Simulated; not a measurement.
# H_i (6-fold void) in BN (P6_3mc), charge −1

One charge state (−1) of a hydrogen interstitial in BN (P6_3mc), run in a cell of 128 host atoms with 1 H put in.

Main program and level: unnamed code; plane-wave PAW DFT, r2SCAN; relaxation and single points of a defect supercell at fixed charge in a uniform background.

## 1. The starting structure

The cell holds 129 atoms: 64 B, 64 N and 1 H. Its edges and angles: a = 12.182 Å, b = 12.182 Å, c = 9.832 Å, α = 126.2°, β = 126.2°, γ = 92.6°. It derives from BN (space group P6_3mc). Nearest the centre at fractional (0.047, 0.047, 0.000): H129 at 0.00 Å, B116 at 1.67 Å, N58 at 1.67 Å, B1 at 1.67 Å, N11 at 1.67 Å, B67 at 1.67 Å, N9 at 1.67 Å, B87 at 1.97 Å. The cell carries charge −1.

Screening for the image-charge correction: ε∞ = (4.59, 4.59, 4.76), ε0 = (6.67, 6.67, 7.23), computed on the host (DFPT, PBEsol, on the r2SCAN cell), and a cell off the functional's own equilibrium shifts the ionic part.

The cell's shortest repeat is 9.8 Å.

## 2. Relaxing the atoms, r2SCAN

Random displacements of about 0.05 Å break the site symmetry at the start, so that the relaxation can reach a distorted minimum if there is one. Forces are taken at one point at (¼, ¼, ¼). The cell holds 1 electron more than the neutral one, with a uniform background that keeps it neutral on the whole.

Contents of qm1.relax/input.yaml:

```yaml
crystal:
  lattice:
    - [-3.81497882, 2.20257905, 4.20687859]
    - [3.81497882, -2.20257905, 4.20687859]
    - [1.27165961, 2.20257905, -4.20687859]
  atoms:
    - { symbol: B, position: [0.33368227, 0.16701561, 0.5] }
    - { symbol: B, position: [0.33368227, 0.66701561, 0.0] }
    - { symbol: B, position: [0.83368227, 0.16701561, 0.0] }
    - { symbol: B, position: [0.83368227, 0.66701561, 0.5] }
    - { symbol: B, position: [0.41701561, 0.08368227, 0.0] }
    - { symbol: B, position: [0.41701561, 0.58368227, 0.5] }
    - { symbol: B, position: [0.91701561, 0.08368227, 0.5] }
    - { symbol: B, position: [0.91701561, 0.58368227, 0.0] }
    - { symbol: "N", position: [0.02098439, 0.35431773, 0.0] }
    - { symbol: "N", position: [0.02098439, 0.85431773, 0.5] }
    - { symbol: "N", position: [0.52098439, 0.35431773, 0.5] }
    - { symbol: "N", position: [0.52098439, 0.85431773, 0.0] }
    - { symbol: "N", position: [0.10431773, 0.27098439, 0.5] }
    - { symbol: "N", position: [0.10431773, 0.77098439, 0.0] }
    - { symbol: "N", position: [0.60431773, 0.27098439, 0.0] }
    - { symbol: "N", position: [0.60431773, 0.77098439, 0.5] }
  supercell: [2, 2, 2]
  defects: [{ interstitial: { symbol: H, position: [0.047, 0.047, 0.0] } }]
total_charge: -1
basis:
  ecutwfc: 500
  xc_grid: 2
hamiltonian:
  xc: r2scan
  pseudopotentials: { kind: paw, paw: { folder: soft_1 } }
kpoints:
  mp_grid: { grid: [1, 1, 1], shift: [0.25, 0.25, 0.25] }
scf:
  occupations: { method: fixed }
  max_iter: 80
output:
  forces: true
  charged_corrections: { epsilon: [4.59, 4.59, 4.76], static_epsilon: [6.67, 6.67, 7.23] }
relax:
  f_tol: 0.02
  max_steps: 80
  random_displacement: { amplitude: 0.05, seed: 6600 }
checkpoint:
  write: "../qm1.relax.run"
  compress: false
  write_wavefunctions: true
  write_every: 100000
```

Launch:

```bash
$ dft run input.yaml --threads 8 --pin off --max-ram 22609MiB --backend cpu --events-out ev --progress --plain --runs-dir out
```

Numbers of over 12 decimals in the logs are rounded to 6 here.

The program printed:

```text
[... repeated set-up lines and file paths are left out, and long positions are rounded to six places ...]
Engine: dft, aarch64-unknown-linux-gnu
Pseudopotentials: kind: paw
Pseudopotential: B, paw, valence charge 3, recommended cutoff 500 eV (meta_gga), soft_1/B.paw
Pseudopotential: N, paw, valence charge 5, recommended cutoff 500 eV (meta_gga), soft_1/N.paw
Pseudopotential: H, paw, valence charge 1, recommended cutoff 500 eV (meta_gga), soft_1/H.paw
Functional definition: r2SCAN
  parameter k0 = 0.174
  parameter k1 = 0.065
  parameter a1 = 4.9479
  exchange = r2scan_x(k0 = k0, k1 = k1, a1 = a1)
  correlation = r2scan_c
Crystal: 129 atoms, lattice volume = 754.123 Å³
Basis set: ecut = 500 eV, 19137 PW (Γ), exchange–correlation on 180×180×144 points (8 copies of the dense FFT grid, shifted against one another)
Bands: 386, of which v1, the nominal top of the filled ones, is band 257 counted from 1 (256 counted from 0)
Symmetry: 1 space group operations
k-points: 1
Non-local potential: B, projectors of the file, l = 0: 2, l = 1: 2, l = 2: 1
Non-local potential: N, projectors of the file, l = 0: 2, l = 1: 2, l = 2: 1
Non-local potential: H, projectors of the file, l = 0: 2, l = 1: 1
PAW form: soft (Blöchl's): semilocal exchange-correlation on the pseudo side does not see the compensation charge
PAW frozen core: B, regenerated for the run's functional (the file was generated under x = pbe(κ = 0.804, μ = 0.219515), c = pbe(β = 0.066725))
PAW frozen core: N, regenerated for the run's functional (the file was generated under x = pbe(κ = 0.804, μ = 0.219515), c = pbe(β = 0.066725))
PAW one-centre angular grid: B, 302 points (default); XC on 223 of its mesh's 2233 points in the sphere
PAW one-centre angular grid: N, 302 points (default); XC on 160 Gauss nodes
PAW one-centre angular grid: H, 302 points (default); XC on 160 Gauss nodes
Initial density: superposition of atomic densities (chi_scale 0.1, normalization cell, long waves kept (reshape's long-wave potential 0.06 eV rms))
Initial wavefunctions: pseudopotential atomic-orbital guess
Functional: x = r2scan, c = r2scan; τ floored in thin density (d = 2e-4 eV/Å³)
SCF iter   1: F=—  HF=-34820.248788 eV  |F-HF|=—  |Δ(HF+E_count)|=         —  Δρ=1.45e-1  dr2=1.31e2  dr2_τ=3.18e1  ethr=3.10e-3  ⟨swp⟩=5.0  Hψ=1308  notcnv=0  defer=127
preconditioner: auto → Resta (q_TF=auto, 2.559 Å⁻¹)  ε∞=3.5  [insulator: Δε(μ)=3.577 eV  Ē_g=19.224 eV  n_scr=192 (ndim 8)  ℏωp=30.7 eV  f_vac=0.000  ε∞_Penn≈3.5]
SCF iter   2: F=—  HF=-34800.378105 eV  |F-HF|=—  |Δ(HF+E_count)|=    1.99e1  Δρ=6.64e-2  dr2=2.21e1  dr2_τ=2.38e0  ethr=3.10e-3  ⟨swp⟩=3.0  Hψ=657  notcnv=0  defer=127
SCF iter   3: F=—  HF=-34803.831677 eV  |F-HF|=—  |Δ(HF+E_count)|=    3.45e0  Δρ=2.39e-2  dr2=3.06e0  dr2_τ=2.28e-1  ethr=3.10e-3  ⟨swp⟩=3.0  Hψ=570  notcnv=0  defer=127
SCF iter   4: F=—  HF=-34803.886464 eV  |F-HF|=—  |Δ(HF+E_count)|=   5.48e-2  Δρ=2.48e-3  dr2=2.07e-2  dr2_τ=5.36e-3  ethr=5.96e-4  ⟨swp⟩=3.0  Hψ=653  notcnv=0  defer=127
SCF iter   5: F=—  HF=-34803.900213 eV  |F-HF|=—  |Δ(HF+E_count)|=   1.37e-2  Δρ=7.62e-4  dr2=2.36e-3  dr2_τ=3.81e-4  ethr=4.02e-6  ⟨swp⟩=3.0  Hψ=463  notcnv=0  defer=127
SCF iter   6: F=—  HF=-34803.901249 eV  |F-HF|=—  |Δ(HF+E_count)|=   1.04e-3  Δρ=1.97e-4  dr2=2.32e-4  dr2_τ=4.84e-5  ethr=4.59e-7  ⟨swp⟩=3.0  Hψ=516  notcnv=0  defer=127
SCF iter   7: F=-34803.901229 eV  HF=-34803.901227 eV  |F-HF|=1.76e-6  |Δ(HF+E_count)|=   2.17e-5  Δρ=3.58e-5  dr2=5.73e-6  dr2_τ=1.34e-6  ethr=1.95e-9  ⟨swp⟩=3.0  Hψ=1421  notcnv=0
SCF 1 converged in 7 iterations: F = -34803.901229 eV  dr2 = 5.73e-6
  greatest PAW one-centre occupation: 0.807 electrons in one spin orbital (limit 2), on the N atom at site 110 (counted from 0), in its partial waves of l = 0
relax step   1: F+E_penalty+E_count = -34803.90122924 eV  Δ(F+E_penalty+E_count) = +0.000e0 eV  max|allowed force component| = 3.484e0 eV/Å  Δτ_max = 0.0000 Å  (7 SCF iters, dr2 threshold 1.00e-5 eV, accepted)
[... the SCF cycles and remarks between the steps are left out from here to the last step ...]
relax step   2: F+E_penalty+E_count = -34809.47736597 eV  Δ(F+E_penalty+E_count) = -5.576e0 eV  max|allowed force component| = 2.489e0 eV/Å  Δτ_max = 0.1862 Å  (6 SCF iters, dr2 threshold 1.00e-4 eV, accepted)
relax step   3: F+E_penalty+E_count = -34811.38741637 eV  Δ(F+E_penalty+E_count) = -1.910e0 eV  max|allowed force component| = 5.042e-1 eV/Å  Δτ_max = 0.1118 Å  (6 SCF iters, dr2 threshold 1.00e-4 eV, accepted)
relax step   4: F+E_penalty+E_count = -34811.44737208 eV  Δ(F+E_penalty+E_count) = -5.996e-2 eV  max|allowed force component| = 2.563e-1 eV/Å  Δτ_max = 0.0229 Å  (4 SCF iters, dr2 threshold 1.59e-5 eV, accepted)
relax step   5: F+E_penalty+E_count = -34811.45717164 eV  Δ(F+E_penalty+E_count) = -9.800e-3 eV  max|allowed force component| = 2.802e-1 eV/Å  Δτ_max = 0.0166 Å  (4 SCF iters, dr2 threshold 4.11e-6 eV, accepted)
relax step   6: F+E_penalty+E_count = -34811.47832902 eV  Δ(F+E_penalty+E_count) = -2.116e-2 eV  max|allowed force component| = 1.155e0 eV/Å  Δτ_max = 0.1952 Å  (5 SCF iters, dr2 threshold 2.03e-5 eV, accepted)
relax step   7: F+E_penalty+E_count = -34811.51449840 eV  Δ(F+E_penalty+E_count) = -3.617e-2 eV  max|allowed force component| = 4.477e-1 eV/Å  Δτ_max = 0.1209 Å  (5 SCF iters, dr2 threshold 1.00e-4 eV, accepted)
relax step   8: F+E_penalty+E_count = -34811.64745328 eV  Δ(F+E_penalty+E_count) = -1.330e-1 eV  max|allowed force component| = 5.223e-1 eV/Å  Δτ_max = 0.1918 Å  (5 SCF iters, dr2 threshold 3.01e-5 eV, accepted)
relax step   9: F+E_penalty+E_count = -34811.67545290 eV  Δ(F+E_penalty+E_count) = -2.800e-2 eV  max|allowed force component| = 2.154e-1 eV/Å  Δτ_max = 0.0347 Å  (4 SCF iters, dr2 threshold 4.10e-5 eV, accepted)
relax step  10: F+E_penalty+E_count = -34811.68520742 eV  Δ(F+E_penalty+E_count) = -9.755e-3 eV  max|allowed force component| = 6.306e-2 eV/Å  Δτ_max = 0.0119 Å  (4 SCF iters, dr2 threshold 7.90e-6 eV, accepted)
SCF iter   1: F=—  HF=-34811.686042 eV  |F-HF|=—  |Δ(HF+E_count)|=         —  Δρ=2.65e-4  dr2=3.41e-4  dr2_τ=5.38e-4  ethr=8.10e-7  ⟨swp⟩=4.0  Hψ=729  notcnv=0  defer=127
SCF iter   2: F=—  HF=-34811.686099 eV  |F-HF|=—  |Δ(HF+E_count)|=   5.64e-5  Δρ=1.42e-4  dr2=8.14e-5  dr2_τ=2.53e-6  ethr=6.64e-8  ⟨swp⟩=3.0  Hψ=594  notcnv=0  defer=127
SCF iter   3: F=—  HF=-34811.686010 eV  |F-HF|=—  |Δ(HF+E_count)|=   8.85e-5  Δρ=1.81e-5  dr2=1.29e-6  dr2_τ=2.99e-7  ethr=1.58e-8  ⟨swp⟩=2.0  Hψ=456  notcnv=0  defer=127
SCF iter   4: F=—  HF=-34811.686010 eV  |F-HF|=—  |Δ(HF+E_count)|=   2.45e-7  Δρ=4.97e-6  dr2=1.01e-7  dr2_τ=1.80e-8  ethr=1.95e-11  ⟨swp⟩=5.0  Hψ=1158  notcnv=0
SCF iter   5: F=-34811.686010 eV  HF=-34811.686010 eV  |F-HF|=4.29e-10  |Δ(HF+E_count)|=   2.52e-8  Δρ=1.20e-6  dr2=6.81e-9  dr2_τ=1.54e-9  ethr=1.95e-11  ⟨swp⟩=4.0  Hψ=915  notcnv=0
SCF 11 converged in 5 iterations: F = -34811.686010 eV  dr2 = 6.81e-9
relax step  11: F+E_penalty+E_count = -34811.68601044 eV  Δ(F+E_penalty+E_count) = -8.030e-4 eV  max|allowed force component| = 1.360e-2 eV/Å  Δτ_max = 0.0032 Å  (5 SCF iters, accepted)
NSCF: frozen V_eff on 1 k-points
the band table was solved once a step of the walk had ended and its energy, with any forces and stress, was formed, with the checks that follow a solve (1935 applications of the Hamiltonian). They found nothing against the state; [...]
iter 1 solved again at ethr=1.33e-12 eV; its pass at ethr=3.10e-3 eV (dr2=6.86e-9 eV) is discarded
SCF iter   1: F=—  HF=-34811.686010 eV  |F-HF|=—  |Δ(HF+E_count)|=         —  Δρ=1.21e-6  dr2=6.84e-9  dr2_τ=1.55e-9  ethr=1.33e-12  ⟨swp⟩=2.0  Hψ=1123  notcnv=0
SCF iter   2: F=-34811.686010 eV  HF=-34811.686010 eV  |F-HF|=9.39e-10  |Δ(HF+E_count)|=  5.82e-10  Δρ=5.85e-7  dr2=1.38e-9  dr2_τ=1.63e-10  ethr=1.33e-12  ⟨swp⟩=3.0  Hψ=841  notcnv=0
SCF 12 converged in 2 iterations: F = -34811.686010 eV  dr2 = 1.38e-9
NSCF: frozen V_eff on 1 k-points
the band table was solved once a step of the walk had ended and its energy, with any forces and stress, was formed, with the checks that follow a solve (1193 applications of the Hamiltonian). They found nothing against the state; [...]
SCF converged after 2 iterations
Free energy (F): -34811.686010 eV
Harris-Foulkes:  -34811.686010 eV  (|F-HF|=9.39e-10)
Internal energy: -34811.686010 eV  (E = F + TS)
E sigma→0 (E₀):  -34811.686010 eV
Fermi energy:    12.684577 eV
--- Per-component energies (eV) ---
  E_band       = 1432.907665
  E_kinetic    = 11838.547515
  E_local      = -10223.777330  (includes V_loc(G=0)·N_el)
  E_nonlocal   = 2671.508346
  E_hartree    = 3200.304512
  E_xc         = -5913.142310
  E_vxc        = -8142.652551  (∫ρ·V_xc dr)
  E_paw        = -13432.793809  (= ΣΔE_a)
  E_vpaw       = -1555.600131  (= ΣTr[D̂ρ^β])
  E_aug_tail   = 0.001281  (compensation charges beyond the density's cutoff)
  E_vtau       = 444.271480  (kinetic-family band-sum trace: ∫τ·v_τ [+ j·A + Jᵃ·Aᵃ] dr)
  E_ewald      = -22949.261766
  E_core_change = -3.072450  (= ΣΔE_core)
  E_smearing   = -0.000000  (= −TS)
  E_closure    = -0.000000  (closes the sum)
  E_deformation_potential = -20.872744  (in the stress; not in F)
  Σ components = -34811.686010   (vs F -34811.686010, Δ=0.00e0)
--- Forces (eV/Å), atoms counted from 1 ---
  atom   1  B      0.01360590     0.00084508    -0.00229014
  atom   2  B     -0.00864240     0.00602322     0.00336851
  [... 3 atoms left out ...]
  atom   6  B      0.00376704    -0.00284864     0.00116836
  [... 2 atoms left out ...]
  atom   9  N      0.00880365    -0.00496224    -0.00093851
  [... 1 atom left out ...]
  atom  11  N     -0.00530857    -0.01093874    -0.00352312
  [... 1 atom left out ...]
  atom  13  N     -0.00273664     0.00134508     0.00438014
  [... 44 atoms left out ...]
  atom  58  N      0.00748608     0.01154912    -0.00239600
  [... 8 atoms left out ...]
  atom  67  B     -0.00559049     0.00267131    -0.00467624
  [... 19 atoms left out ...]
  atom  87  B      0.00552687    -0.00420161     0.00303129
  [... 28 atoms left out ...]
  atom 116  B      0.00861716    -0.00301437    -0.00741559
  [... 12 atoms left out ...]
  atom 129  H     -0.01326884     0.00867655     0.00007395
  max |Σ_I F_I| component: 3.77e-3 eV/Å
--- Charged-cell corrections in eV (Makov–Payne, q = -1.000 e, ε = [6.670, 6.670, 7.230]) ---
  F (periodic)     = -34811.686010  (uncorrected; the corrections below are reported, never added to it)
  E_corr1          = +0.332782  (monopole, q²α_M/2ε̄L, of the cell on which ε is isotropic)
  F Makov-Payne    = -34811.353228  (F + E_corr1; no measured alignment; for a localised charge, not one spread in a band: unchecked)
  no potential alignment in this run, which stands beside a crystal: run the host's input off dft write-host-input, and read the two finished runs by dft place-levels (neither reads a slab, a wire or a sheet, whose cell leaves a vacuum)
--- Band table (eV) ---
  k-point 0: bands = ["-9.9241", "-9.8624", "-9.2257", "-9.2122", [... 378 left out ...] "24.0201", "24.0226", "24.0398", "24.1368"]
--- Relaxed structure (11 steps of the walk, 11 accepted, 0 SCFs on fresh bases) ---
  F+E_penalty+E_count = -34811.68601044 eV   max|allowed force component| = 1.360e-2 eV/Å
  atoms:
    - { symbol: B, position: [0.165651, 0.083077, 0.248520] }
    - { symbol: B, position: [0.166896, 0.333929, -0.000375] }
    [... 3 atoms left out ...]
    - { symbol: B, position: [0.210562, 0.294239, 0.250948] }
    [... 2 atoms left out ...]
    - { symbol: N, position: [0.013251, 0.182089, -0.000370] }
    [... 1 atom left out ...]
    - { symbol: N, position: [0.265479, 0.180196, 0.255068] }
    [... 1 atom left out ...]
    - { symbol: N, position: [0.056198, 0.138840, 0.262648] }
    [... 44 atoms left out ...]
    - { symbol: N, position: [0.010025, 0.924743, 0.744168] }
    [... 8 atoms left out ...]
    - { symbol: B, position: [0.948577, 0.069080, -0.000361] }
    [... 19 atoms left out ...]
    - { symbol: B, position: [0.959242, 0.042914, 0.748314] }
    [... 28 atoms left out ...]
    - { symbol: B, position: [0.916719, 0.834141, 0.750641] }
    [... 12 atoms left out ...]
    - { symbol: H, position: [0.034564, 0.035215, -0.000369] }
```

The job ended after 5.3 min (8 threads of Arm Neoverse V2, shared host; peak memory 2.8 GiB).

Relaxation path:

```tsv
step	energy less that of the first step (eV)	largest force component (eV/Å)
1	0.0000	3.4842
2	-5.5761	2.4893
3	-7.4862	0.5042
4	-7.5461	0.2563
5	-7.5559	0.2802
6	-7.5771	1.1546
7	-7.6133	0.4477
8	-7.7462	0.5223
9	-7.7742	0.2154
10	-7.7840	0.0631
11	-7.7848	0.0136
```

The atoms that moved most (Å, from the sites as typed, ahead of the random displacement, the mean shift of all atoms taken out):

```tsv
atom	dx	dy	dz	length
B67	-0.351	0.203	0.150	0.432
H129	0.006	-0.004	-0.200	0.200
N79	0.089	-0.052	-0.039	0.110
N13	0.029	0.060	-0.043	0.079
N128	-0.037	-0.055	-0.043	0.079
N9	0.018	-0.010	0.069	0.072
N46	-0.032	0.019	-0.035	0.051
B69	0.021	-0.012	0.037	0.044
```

The largest force component ends at 0.0136 eV/Å, within the tolerance of 0.02 eV/Å. The energy fell by 7.78 eV, counted from the randomly displaced start.

Neighbours of H129 at the end:

```tsv
atom	distance (Å)
B67	1.143
B1	1.577
B116	1.577
N11	1.813
N58	1.814
N9	1.820
N46	1.901
N128	1.912
N13	1.912
```

Among the atoms that came to bonding distance: B67–H129 1.14 Å (from 1.67).

(Part 1 of 2 ends here.)

[Logs are printed without paths, hosts, clocks, repeated set-up lines and the standing remarks that a program may print on its own settings, such as how far it seeks lower states.]

[Hosts, paths, dates, database ids (printed as entryN), source tags and the programs' standing remarks are cut or masked in the printed files.]

[A defect's name tells the site on which it was built; relaxed atoms can leave that site.]

[For some hosts the program warned that the k-mesh of the response run may be too coarse for force constants and the static dielectric constant; such warnings are not shown here.]
